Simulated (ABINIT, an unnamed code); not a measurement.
## RbBr (Pm-3m): the gap against temperature

Wanted: the electron-phonon correction to the gap of RbBr (Pm-3m).

Program: ABINIT 10.8.3. Level of theory: DFT LDA, scalar-relativistic, plane waves, PseudoDojo norm-conserving pseudopotentials. Results are calculated unless marked as measured.

Report form: the programs' logs are mostly left out.

### Step 1. Set-up

The structure is cubic, space group Pm-3m (No. 221). The conventional cell has a = 4.126 Å, b = 4.126 Å, c = 4.126 Å, α = 90.00°, β = 90.00°, γ = 90.00°. Nearest to Rb lie 8 Br at 3.57 Å. Nearest to Br lie 8 Rb at 3.57 Å. Farther neighbours and most contacts between anions are not listed.

Structure file:

```cif
data_structure
_symmetry_space_group_name_H-M 'P 1'
_symmetry_Int_Tables_number 1
_cell_length_a 4.1261
_cell_length_b 4.1261
_cell_length_c 4.1261
_cell_angle_alpha 90.000
_cell_angle_beta 90.000
_cell_angle_gamma 90.000
_cell_volume 70.24
loop_
_atom_site_label
_atom_site_type_symbol
_atom_site_fract_x
_atom_site_fract_y
_atom_site_fract_z
_atom_site_occupancy
Rb1 Rb 0.00000 0.00000 0.00000 1
Br2 Br 0.50000 0.50000 0.50000 1
```

### Step 2. A probe with smearing

A first run with smearing and empty bands tells whether the crystal has a gap, which decides between fixed occupations and smearing later on.

The input, probe.abi:

```
# ground state
tolvrs 1.0d-08
prtden 1
prtwf 1
prtpot 1

# basis, mesh and filling
ecut 18.0
ngkpt 4 4 4
nshiftk 1
shiftk 0.0 0.0 0.0
istwfk *1
occopt 7
tsmear 0.005
nband 14
nstep 100
diemac 9.0
prtebands 0
prtgsr 0
useylm 1

# cell and atoms
acell 7.797156066 7.797156066 7.797156066
rprim 
    1.0 0.0 0.0
    0.0 1.0 0.0
    0.0 0.0 1.0
ntypat 2
znucl 37 35
natom 2
typat 1 2
xred 
    0.0 0.0 0.0
    0.5 0.5 0.5
pp_dirpath "./pseudo"
pseudos "Rb.upf, Br.upf"
```

Run with:

```bash
OMP_NUM_THREADS=1 mpirun -n 2 abinit probe.abi > probe.log
```

Wall time 7.3 s (2 MPI ranks of Arm Neoverse N1, shared host).

Read from the output:

* volume per atom: 35.12 Å³
* pressure: -2.849 GPa
* gap on the k-mesh: 3.670 eV

A gap of 3.7 eV opens on this mesh, so the crystal is taken as an insulator; the printed pressure holds the stress of the finite basis too.

### Step 3. Relaxing the cell and atoms

Frequencies change by per cents with a per cent of volume, so the structure is first brought to rest at this level of theory.

The input, relax.abi:

```
# relaxation
ionmov 2
optcell 2
ecutsm 0.5
dilatmx 1.08
ntime 40
tolmxf 1.0d-05
tolvrs 1.0d-14
prtwf 0
prtden 0
chksymtnons 0

# basis, mesh and filling
ecut 18.0
ngkpt 6 6 6
nshiftk 1
shiftk 0.0 0.0 0.0
istwfk *1
occopt 1
nband 8
nstep 100
diemac 9.0
prtebands 0
prtgsr 0
useylm 1

# cell and atoms
acell 7.797156066 7.797156066 7.797156066
rprim 
    1.0 0.0 0.0
    0.0 1.0 0.0
    0.0 0.0 1.0
ntypat 2
znucl 37 35
natom 2
typat 1 2
xred 
    0.0 0.0 0.0
    0.5 0.5 0.5
pp_dirpath "./pseudo"
pseudos "Rb.upf, Br.upf"
```

Run with:

```bash
OMP_NUM_THREADS=1 mpirun -n 2 abinit relax.abi > relax.log
```

It took 53 s on 2 MPI ranks.

Relaxation path:

| step | energy less that of the first step (eV) | largest force (eV/Å) | volume (Å³) |
| --- | --- | --- | --- |
| 1 | 0.0000 | 0.0000 | 70.24 |
| 2 | -0.0051 | 0.0000 | 69.82 |
| 3 | -0.0531 | 0.0000 | 61.91 |
| 4 | -0.0535 | 0.0000 | 62.66 |
| 5 | -0.0535 | 0.0000 | 62.47 |
| 6 | -0.0535 | 0.0000 | 62.48 |

| conventional cell, symmetrised | before | after | change |
| --- | --- | --- | --- |
| a (Å) | 4.126 | 3.968 | -3.8 % |
| b (Å) | 4.126 | 3.968 | -3.8 % |
| c (Å) | 4.126 | 3.968 | -3.8 % |
| volume (Å³/atom) | 35.12 | 31.24 | -11.1 % |

Final coordinates:

```
Rb Br
1.0
     3.96810    0.00000    0.00000
     0.00000    3.96810    0.00000
     0.00000    0.00000    3.96810
Rb Br
1 1
Direct
  0.00000 0.00000 0.00000
  0.50000 0.50000 0.50000
```

Numbers from this step:

```
volume per atom : 31.24 Å³
pressure        : 3.74e-4 GPa
```

The volume changes by -11.1 % in this run and stands -11.1 % from the first cell.

### Step 4. Self-consistent run for the response

The response is built on these wavefunctions, so the potential is converged far more tightly than an energy would need.

The input, gs.abi:

```
# ground state
tolvrs 1.0d-16
prtden 1
prtwf 1
prtpot 1

# basis, mesh and filling
ecut 18.0
ngkpt 6 6 6
nshiftk 1
shiftk 0.0 0.0 0.0
istwfk *1
occopt 1
nband 8
nstep 100
diemac 9.0
prtebands 0
prtgsr 0
useylm 1

# cell and atoms
acell 7.498613692 7.498613692 7.498613692
rprim 
    1.0 0.0 0.0
    0.0 1.0 0.0
    0.0 0.0 1.0
ntypat 2
znucl 37 35
natom 2
typat 1 2
xred 
    0.0 0.0 0.0
    0.5 0.5 0.5
pp_dirpath "./pseudo"
pseudos "Rb.upf, Br.upf"
```

Run with:

```bash
OMP_NUM_THREADS=1 mpirun -n 2 abinit gs.abi > gs.log
```

The job ended after 10 s (2 MPI ranks; 20 s of CPU time).

Numbers from this step:

- pressure: -1.034 GPa

The cell stands at -1.0 GPa: the relaxation ran with a smoothed cutoff, and the difference is a stress of the finite basis.

### Step 5. Empty bands

Empty bands on the ground state's density check that the gap assumed so far is there in this cell.

The input, gap.abi:

```
# empty bands on the ground state's density
iscf -2
getden_filepath "gso_DEN"
tolwfr 1.0d-12
nbdbuf 2
prtwf 0

# basis, mesh and filling
ecut 18.0
ngkpt 6 6 6
nshiftk 1
shiftk 0.0 0.0 0.0
istwfk *1
occopt 1
nband 12
nstep 100
diemac 9.0
prtebands 0
prtgsr 0
useylm 1

# cell and atoms
acell 7.498613692 7.498613692 7.498613692
rprim 
    1.0 0.0 0.0
    0.0 1.0 0.0
    0.0 0.0 1.0
ntypat 2
znucl 37 35
natom 2
typat 1 2
xred 
    0.0 0.0 0.0
    0.5 0.5 0.5
pp_dirpath "./pseudo"
pseudos "Rb.upf, Br.upf"
```

Run with:

```bash
OMP_NUM_THREADS=1 mpirun -n 2 abinit gap.abi > gap.log
```

The job ended after 8.6 s (2 MPI ranks).

Numbers from this step:

| Quantity | Value |
| --- | --- |
| gap on the k-mesh | 4.108 eV |

In this cell the gap on the mesh is 4.1 eV, indirect (smallest direct 4.3 eV), so fixed occupations hold.

### Step 6. Linear response at Γ

The derivative of the wavefunctions by k comes first, since the response to a field is built on it; then the field and the displacements that symmetry doesn't supply are solved at q = 0.

It reads the wavefunctions written in step 4.

The input, dfpt_gamma.abi:

```
ndtset 2

# common to the responses
getwfk_filepath "gso_WFK"
kptopt 2
nqpt 1
qpt 0.0 0.0 0.0
asr 0
chneut 0

# d/dk
rfelfd1 2
rfdir1 1 1 1
iscf1 -3
tolwfr1 1.0d-20

# displacements, field
rfphon2 1
rfatpol2 1 2
rfdir2 1 1 1
rfelfd2 3
getddk2 1
tolvrs2 1.0d-10
prtwf2 0
prtpot2 1

# basis, mesh and filling
ecut 18.0
ngkpt 6 6 6
nshiftk 1
shiftk 0.0 0.0 0.0
istwfk *1
occopt 1
nband 8
nstep 100
diemac 9.0
prtebands 0
prtgsr 0
useylm 1

# cell and atoms
acell 7.498613692 7.498613692 7.498613692
rprim 
    1.0 0.0 0.0
    0.0 1.0 0.0
    0.0 0.0 1.0
ntypat 2
znucl 37 35
natom 2
typat 1 2
xred 
    0.0 0.0 0.0
    0.5 0.5 0.5
pp_dirpath "./pseudo"
pseudos "Rb.upf, Br.upf"
```

Run with:

```bash
OMP_NUM_THREADS=1 mpirun -n 2 abinit dfpt_gamma.abi > dfpt_gamma.log
```

It took 2.6 min on 2 MPI ranks.

Numbers from this step:

- miss of the charge sum rule: 0.004854 e
- largest acoustic frequency at the zone centre before the sum rule: 0.26 cm⁻¹
- highest optical zone-centre mode (no LO-TO term): 88.33 cm⁻¹
- lowest optical zone-centre mode: 88.33 cm⁻¹
- mean high-frequency dielectric constant: 3.175
- largest Born charge in size (third of the trace): 1.234 e

Born charge (rows field, columns displacement), before the sum rule (e), principal values of the symmetric part by kind of site:

| atom | atoms with these values | low | middle | high | mean |
| --- | --- | --- | --- | --- | --- |
| Rb1 | 1 | 1.23 | 1.23 | 1.23 | 1.23 |
| Br2 | 1 | -1.23 | -1.23 | -1.23 | -1.23 |

In full for Rb1:

```
1.23 0.00 0.00
0.00 1.23 0.00
0.00 0.00 1.23
```

High-frequency dielectric tensor:

```
3.17 0.00 0.00
0.00 3.17 0.00
0.00 0.00 3.17
```

The acoustic modes at Γ come out as far as 0.3 cm⁻¹ from zero, where they should vanish, a small numerical error; the Born charges miss their sum rule by 0.0049 e, which is good.

### Step 7. Linear response on the mesh

Linear response treats each wavevector of the 2×2×2 mesh in the unit cell; the first-order potentials are kept for the electron-phonon matrix elements.

The input, dfpt_q.abi:

```
ndtset 3

# wavevectors
qpt1 0.5 0.0 0.0
qpt2 0.5 0.5 0.0
qpt3 0.5 0.5 0.5

# displacements
getwfk_filepath "gso_WFK"
getwfq_filepath "gso_WFK"
kptopt 3
nqpt 1
rfphon 1
rfatpol 1 2
rfdir 1 1 1
tolvrs 1.0d-10
prtwf 0
prtpot 1

# basis, mesh and filling
ecut 18.0
ngkpt 6 6 6
nshiftk 1
shiftk 0.0 0.0 0.0
istwfk *1
occopt 1
nband 8
nstep 100
diemac 9.0
prtebands 0
prtgsr 0
useylm 1

# cell and atoms
acell 7.498613692 7.498613692 7.498613692
rprim 
    1.0 0.0 0.0
    0.0 1.0 0.0
    0.0 0.0 1.0
ntypat 2
znucl 37 35
natom 2
typat 1 2
xred 
    0.0 0.0 0.0
    0.5 0.5 0.5
pp_dirpath "./pseudo"
pseudos "Rb.upf, Br.upf"
```

Run with:

```bash
OMP_NUM_THREADS=1 mpirun -n 2 abinit dfpt_q.abi > dfpt_q.log
```

Elapsed: 5.8 min, on 2 MPI ranks.

This step gave:

| Item | Value |
| --- | --- |
| lowest mode on the q mesh (acoustic ones at the zone centre apart) | 53.46 cm⁻¹ |

Frequencies (cm⁻¹) before the sum rule at the irreducible wavevectors but Γ, which is solved apart; negative means imaginary. Frequencies by wavevector:

| q (fractions) | star | mode 1 | mode 2 | mode 3 | mode 4 | mode 5 | mode 6 |
| --- | --- | --- | --- | --- | --- | --- | --- |
| 0.5 0 0 | 3 | 57.49 | 57.49 | 64.67 | 64.67 | 103.8 | 104.3 |
| 0.5 0.5 0 | 3 | 53.46 | 58.56 | 64.59 | 64.59 | 104.6 | 104.6 |
| 0.5 0.5 0.5 | 1 | 79.57 | 79.57 | 79.57 | 91.56 | 91.56 | 91.56 |

### Step 8. Interpolated phonon bands

anaddb transforms the dynamical matrices to force constants, with the dipole-dipole part treated apart, and back along the path; points of the mesh come back as solved, but for the sum rule and, in polar crystals, the LO-TO term at Γ; the rest is interpolation.

The input, anaddb.abi:

```
ddb_filepath "all_DDB"
output_file "anaddb.abo"
outdata_prefix "anaddb"
ifcflag 1
ngqpt 2 2 2
nqshft 1
q1shft 0.0 0.0 0.0
asr 1
chneut 1
dipdip 1
dipquad 0
quadquad 0
enunit 0
eivec 0
nph1l 62
qph1l 
    0.0 5.0d-06 0.0 1.0
    0.0 0.05 0.0 1.0
    0.0 0.1 0.0 1.0
    0.0 0.15 0.0 1.0
    0.0 0.2 0.0 1.0
    0.0 0.25 0.0 1.0
    0.0 0.3 0.0 1.0
    0.0 0.35 0.0 1.0
    0.0 0.4 0.0 1.0
    0.0 0.45 0.0 1.0
    0.0 0.5 0.0 1.0
    0.05 0.5 0.0 1.0
    0.1 0.5 0.0 1.0
    0.15 0.5 0.0 1.0
    0.2 0.5 0.0 1.0
    0.25 0.5 0.0 1.0
    0.3 0.5 0.0 1.0
    0.35 0.5 0.0 1.0
    0.4 0.5 0.0 1.0
    0.45 0.5 0.0 1.0
    0.5 0.5 0.0 1.0
    0.45 0.45 0.0 1.0
    0.4 0.4 0.0 1.0
    0.35 0.35 0.0 1.0
    0.3 0.3 0.0 1.0
    0.25 0.25 0.0 1.0
    0.2 0.2 0.0 1.0
    0.15 0.15 0.0 1.0
    0.1 0.1 0.0 1.0
    0.05 0.05 0.0 1.0
    5.0d-06 5.0d-06 5.0d-06 1.0
    0.05 0.05 0.05 1.0
    0.1 0.1 0.1 1.0
    0.15 0.15 0.15 1.0
    0.2 0.2 0.2 1.0
    0.25 0.25 0.25 1.0
    0.3 0.3 0.3 1.0
    0.35 0.35 0.35 1.0
    0.4 0.4 0.4 1.0
    0.45 0.45 0.45 1.0
    0.5 0.5 0.5 1.0
    0.45 0.5 0.45 1.0
    0.4 0.5 0.4 1.0
    0.35 0.5 0.35 1.0
    0.3 0.5 0.3 1.0
    0.25 0.5 0.25 1.0
    0.2 0.5 0.2 1.0
    0.15 0.5 0.15 1.0
    0.1 0.5 0.1 1.0
    0.05 0.5 0.05 1.0
    0.0 0.5 0.0 1.0
    0.5 0.5 0.5 1.0
    0.5 0.5 0.45 1.0
    0.5 0.5 0.4 1.0
    0.5 0.5 0.35 1.0
    0.5 0.5 0.3 1.0
    0.5 0.5 0.25 1.0
    0.5 0.5 0.2 1.0
    0.5 0.5 0.15 1.0
    0.5 0.5 0.1 1.0
    0.5 0.5 0.05 1.0
    0.5 0.5 0.0 1.0
```

The input, mrgddb.in:

```
all_DDB
merged
4
dfpt_gammao_DS2_DDB
dfpt_qo_DS1_DDB
dfpt_qo_DS2_DDB
dfpt_qo_DS3_DDB
```

Run with:

```bash
mrgddb < mrgddb.in > mrgddb.log
OMP_NUM_THREADS=1 anaddb anaddb.abi > anaddb.log
```

Wall time 0.82 s (1 thread).

Numbers from this step:

```
lowest frequency on the path : 0 cm⁻¹
```

Anaddb, dipole-dipole term. The phonon branches at the labelled points (cm⁻¹):

| point | branch 1 | branch 2 | branch 3 | branch 4 | branch 5 | branch 6 |
| --- | --- | --- | --- | --- | --- | --- |
| Γ | 0 | 0 | 0 | 88 | 88 | 130 |
| halfway | 32 | 32 | 61 | 81 | 81 | 125 |
| X | 58 | 58 | 65 | 65 | 104 | 104 |
| halfway | 56 | 62 | 66 | 72 | 99 | 101 |
| M | 54 | 59 | 65 | 65 | 105 | 105 |
| halfway | 41 | 46 | 75 | 76 | 98 | 104 |
| Γ | 0 | 0 | 0 | 88 | 88 | 130 |
| halfway | 53 | 53 | 82 | 90 | 91 | 91 |
| R | 80 | 80 | 80 | 92 | 92 | 92 |
| halfway | 65 | 68 | 69 | 76 | 96 | 99 |
| X | 58 | 58 | 65 | 65 | 104 | 104 |
| jump to R | 80 | 80 | 80 | 92 | 92 | 92 |
| halfway | 68 | 70 | 70 | 77 | 100 | 100 |
| M | 54 | 59 | 65 | 65 | 105 | 105 |

All branches are real along the path.

### Step 9. Sums over the zone

Sums over the zone need many more wavevectors than were solved, so the interpolation is sampled on a dense mesh.

The input, anaddb.abi:

```
ddb_filepath "all_DDB"
output_file "anaddb.abo"
outdata_prefix "anaddb"
ifcflag 1
ngqpt 2 2 2
nqshft 1
q1shft 0.0 0.0 0.0
asr 1
chneut 1
dipdip 1
dipquad 0
quadquad 0
prtdos 2
ng2qpt 11 11 11
dosdeltae 4.5563e-06
ntemper 11
temperinc 100.0
tempermin 0.0
```

Run with:

```bash
OMP_NUM_THREADS=1 anaddb anaddb.abi > anaddb.log
```

Wall time 2 s (1 thread).

Numbers from this step:

- share of modes beyond 3i cm⁻¹ on the dense interpolated mesh: 0
- zero-point energy per atom: 14.07 meV
- heat capacity at 300 K: 24.65 J/(mol atoms K)
- vibrational entropy at 300 K: 51.47 J/(mol atoms K)

The phonon density of states has structure finer than the step of the table below, so its rows give means over 5 cm⁻¹, whole bins alone (the curve runs from -30 to 135 cm⁻¹). Peaks (cm⁻¹: height): 55.0: 0.122, 64.0: 0.151, 71.0: 0.142, 81.0: 0.0954, 96.0: 0.170, 102.0: 0.156.

Tetrahedra. The phonon density of states by wavenumber; means over each step:

| wavenumber (cm⁻¹) | phonon density of states (1/cm⁻¹/cell) |
| --- | --- |
| 0 | 7.5e-6 |
| 5 | 1.7e-4 |
| 10 | 6.4e-4 |
| 15 | 0.00217 |
| 20 | 0.00419 |
| 25 | 0.00731 |
| 30 | 0.0115 |
| 35 | 0.0168 |
| 40 | 0.0243 |
| 45 | 0.0344 |
| 50 | 0.0510 |
| 55 | 0.0910 |
| 60 | 0.0844 |
| 65 | 0.110 |
| 70 | 0.129 |
| 75 | 0.110 |
| 80 | 0.0819 |
| 85 | 0.0714 |
| 90 | 0.0657 |
| 95 | 0.110 |
| 100 | 0.115 |
| 105 | 0.0505 |
| 110 | 0.0201 |
| 115 | 0.0135 |
| 120 | 0.00992 |
| 125 | 0.00584 |
| 130 | 5.6e-4 |

Harmonic thermodynamic functions per atom, summed over the density of states scaled to three modes an atom; melting is ignored. Thermodynamic functions:

| T (K) | F_vib (meV/atom) | S (J/mol-atom/K) | C_V (J/mol-atom/K) |
| --- | --- | --- | --- |
| 0 | 14.07 | 0 | 0 |
| 50 | 12.1 | 11.21 | 16.97 |
| 100 | 2.41 | 25.19 | 22.5 |
| 200 | -33.04 | 41.54 | 24.3 |
| 300 | -81.57 | 51.47 | 24.65 |
| 400 | -138.8 | 58.58 | 24.78 |
| 500 | -202.5 | 64.12 | 24.84 |
| 600 | -271.3 | 68.65 | 24.87 |
| 700 | -344.5 | 72.49 | 24.89 |
| 800 | -421.4 | 75.81 | 24.9 |
| 900 | -501.5 | 78.75 | 24.91 |
| 1000 | -584.5 | 81.37 | 24.92 |

At 300 K the heat capacity has reached 99 % of the Dulong-Petit value.

### Step 10. Modes with the sum rule

anaddb reads the merged derivatives, imposes the acoustic sum rule and charge neutrality, and adds the LO-TO term along chosen directions.

The input, anaddb.abi:

```
ddb_filepath "gamma_DDB"
output_file "anaddb.abo"
outdata_prefix "anaddb"
asr 1
chneut 1
enunit 2
eivec 1
nph1l 1
qph1l 0.0 0.0 0.0 1.0
dieflag 1
nph2l 3
qph2l 
    1.0 0.0 0.0 0.0
    0.0 0.0 1.0 0.0
    1.0 1.0 1.0 0.0
```

The input, mrgddb.in:

```
gamma_DDB
merged
2
dfpt_gammao_DS2_DDB
gso_DDB
```

Run with:

```bash
mrgddb < mrgddb.in > mrgddb.log
OMP_NUM_THREADS=1 anaddb anaddb.abi > anaddb.log
```

It took 0.53 s on 1 thread.

This step gave:

```yaml
mean_static_dielectric_constant: 6.884
highest_mode_moved_by_the_lo_to_term: 130.1 cm⁻¹
```

No LO-TO term; unit eigenvectors of the mass-weighted matrix, from anaddb's displacements. Modes at Γ, with each element's share of the kinetic energy:

| mode | frequency (cm⁻¹) | symmetry | Rb % | Br % |
| --- | --- | --- | --- | --- |
| 1 | 0.0 | acoustic | 52 | 48 |
| 2 | 0.0 | acoustic | 52 | 48 |
| 3 | 0.0 | acoustic | 52 | 48 |
| 4 | 88.3 | T1u | 48 | 52 |
| 5 | 88.3 | T1u | 48 | 52 |
| 6 | 88.3 | T1u | 48 | 52 |

Displacements in mode 5 (88.3 cm⁻¹), the largest set to 1:
```
Rb1  0.00 -0.93  0.00
Br2  0.00  1.00  0.00
```

Trace of the oscillator strength, degenerate modes summed. Infrared lines, with heights relative to the strongest:

| position (cm⁻¹) | lines merged | IR intensity, relative |
| --- | --- | --- |
| 88 | 3 | 100 |

Static dielectric tensor (ions relaxed, fixed cell):

```
6.88 0.00 0.00
0.00 6.88 0.00
0.00 0.00 6.88
```

### Step 11. Levels on a dense mesh

The self-energy needs states at k+q for every q of the fine mesh, and a few empty bands; the higher ones come from a Sternheimer equation.

The input, nscf.abi:

```
# bands on a dense mesh
iscf -2
getden_filepath "gso_DEN"
tolwfr 1.0d-16
nbdbuf 2
prtwf 1

# basis, mesh and filling
ecut 18.0
ngkpt 12 12 12
nshiftk 1
shiftk 0.0 0.0 0.0
istwfk *1
occopt 1
nband 16
nstep 100
diemac 9.0
prtebands 0
prtgsr 0
useylm 1

# cell and atoms
acell 7.498613692 7.498613692 7.498613692
rprim 
    1.0 0.0 0.0
    0.0 1.0 0.0
    0.0 0.0 1.0
ntypat 2
znucl 37 35
natom 2
typat 1 2
xred 
    0.0 0.0 0.0
    0.5 0.5 0.5
pp_dirpath "./pseudo"
pseudos "Rb.upf, Br.upf"
```

Run with:

```bash
OMP_NUM_THREADS=1 mpirun -n 2 abinit nscf.abi > nscf.log
```

Wall time 45 s (2 MPI ranks); 89 s of CPU time.

### Step 12. Electron-phonon self-energy

Fan and Debye-Waller terms are first summed on the solved q mesh alone.

The input, zpr.abi:

```
# electron-phonon self-energy
optdriver 7
eph_task 4
getwfk_filepath "nscfo_WFK"
getddb_filepath "all_DDB"
getdvdb_filepath "all_DVDB"
getpot_filepath "gso_POT"
eph_stern 1
ddb_ngqpt 2 2 2
eph_ngqpt_fine 2 2 2
eph_intmeth 1
zcut 0.1 eV
tmesh 0.0 100.0 7
gw_qprange 0
symsigma 1
eph_np_pqbks 1 2 1 1 1
dipquad 0
quadquad 0
prtphdos 0
ph_nqpath 0

# basis, mesh and filling
ecut 18.0
ngkpt 12 12 12
nshiftk 1
shiftk 0.0 0.0 0.0
istwfk *1
occopt 1
nband 14
nstep 100
diemac 9.0
prtebands 0
prtgsr 0
useylm 1

# cell and atoms
acell 7.498613692 7.498613692 7.498613692
rprim 
    1.0 0.0 0.0
    0.0 1.0 0.0
    0.0 0.0 1.0
ntypat 2
znucl 37 35
natom 2
typat 1 2
xred 
    0.0 0.0 0.0
    0.5 0.5 0.5
pp_dirpath "./pseudo"
pseudos "Rb.upf, Br.upf"
```

Run with:

```bash
OMP_NUM_THREADS=1 mpirun -n 2 abinit zpr.abi > zpr.log
```

Wall time 4.9 s (2 MPI ranks).

The program raised no error, yet the settings are not those of a careful run.

### Step 13. Band edges against temperature

The sum is carried to a 6×6×6 mesh with interpolated potentials, at a broadening of 0.1 eV.

Changes to zpr.abi since step 12:

```diff
@@ -9,3 +9,3 @@
 ddb_ngqpt 2 2 2
-eph_ngqpt_fine 2 2 2
+eph_ngqpt_fine 6 6 6
 eph_intmeth 1
```

The job ended after 16 s (2 MPI ranks).

This step gave:

```
Kohn-Sham gap on the mesh   : 4.107 eV
zero-point shift of the gap : -37 meV
shift of the gap at 300 K   : -169 meV
```

At zero temperature. Terms at the band edges:

| edge | k (fractions) | Kohn-Sham level (eV) | Fan (meV) | Debye-Waller (meV) | sum (meV) | Z |
| --- | --- | --- | --- | --- | --- | --- |
| valence top | 0.5 0.5 0 | 0.66 | -328 | 352 | 24 | 0.951 |
| conduction bottom | 0 0 0 | 4.767 | -316 | 302 | -13 | 0.99 |

At 0 K, on the mass shell, the valence top moves by +24 meV and the conduction bottom by -13 meV; Fan and Debye-Waller terms largely cancel.

### Step 14. Electron-phonon self-energy

The sum is carried to a 12×12×12 mesh with interpolated potentials, at a broadening of 0.1 eV.

Changes to zpr.abi since step 13:

```diff
@@ -9,3 +9,3 @@
 ddb_ngqpt 2 2 2
-eph_ngqpt_fine 6 6 6
+eph_ngqpt_fine 12 12 12
 eph_intmeth 1
```

The job ended after 61 s (2 MPI ranks; 2 min of CPU time).

This step gave:

* zero-point shift of the gap: -47 meV
* shift of the gap at 300 K: -202 meV

At zero temperature. Terms at the band edges:

| edge | k (fractions) | Kohn-Sham level (eV) | Fan (meV) | Debye-Waller (meV) | sum (meV) | Z |
| --- | --- | --- | --- | --- | --- | --- |
| valence top | 0.5 0.5 0 | 0.66 | -327 | 357 | 29 | 0.972 |
| conduction bottom | 0 0 0 | 4.767 | -323 | 306 | -18 | 0.979 |

At 0 K, on the mass shell, the valence top moves by +29 meV and the conduction bottom by -18 meV; Fan and Debye-Waller terms largely cancel.

(Part 1 of 2 ends here.)

[Host names and launcher messages were left out of these logs when they were recorded.]

[Logs are printed without paths, hosts, clocks, repeated set-up lines and the standing remarks that a program may print on its own settings, such as how far it seeks lower states.]

[Hosts, paths, dates, database ids (printed as entryN), source tags and the programs' standing remarks are cut or masked in the printed files.]
